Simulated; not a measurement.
Computed results, one entry a study.

```xyz
8
Lattice="7.773 0.000 0.000 -3.886 6.731 0.000 0.000 0.000 7.034" Properties=species:S:1:pos:R:3 pbc="T T T" subject="Ba3N (P6_3/mcm): relaxation for a chemical potential" method="plane-wave PAW DFT, r2SCAN; relaxation of a reference phase for chemical potentials; PAW set soft_1" program="unnamed code" settings="cutoff 500 eV, 6×6×6 k-mesh, smearing width 0.05 eV, PAW set soft 1" cost="1 run, 83 s in all on 4 threads of Arm Neoverse V1, shared host (the runs of this entry)" formation_energy_from_ba_bcc_and_n_n2_molecule="-0.452 eV/atom" volume_per_atom_start_and_end="46.78 and 46.00 Å³" cell_vectors_at_the_end_lengths="7.773, 7.773, 7.034 Å"
Ba   -2.848    4.933    5.275
Ba   -1.038    1.798    1.758
Ba    2.848    4.933    1.758
Ba    5.696    0.000    5.275
Ba    1.038    1.798    5.275
Ba    2.077    0.000    1.758
N     0.000    0.000    3.517
N     0.000    0.000    0.000
```

[Logs are printed without paths, hosts, clocks, repeated set-up lines and the standing remarks that a program may print on its own settings, such as how far it seeks lower states.]

[Hosts, paths, dates, database ids (printed as entryN), source tags and the programs' standing remarks are cut or masked in the printed files.]
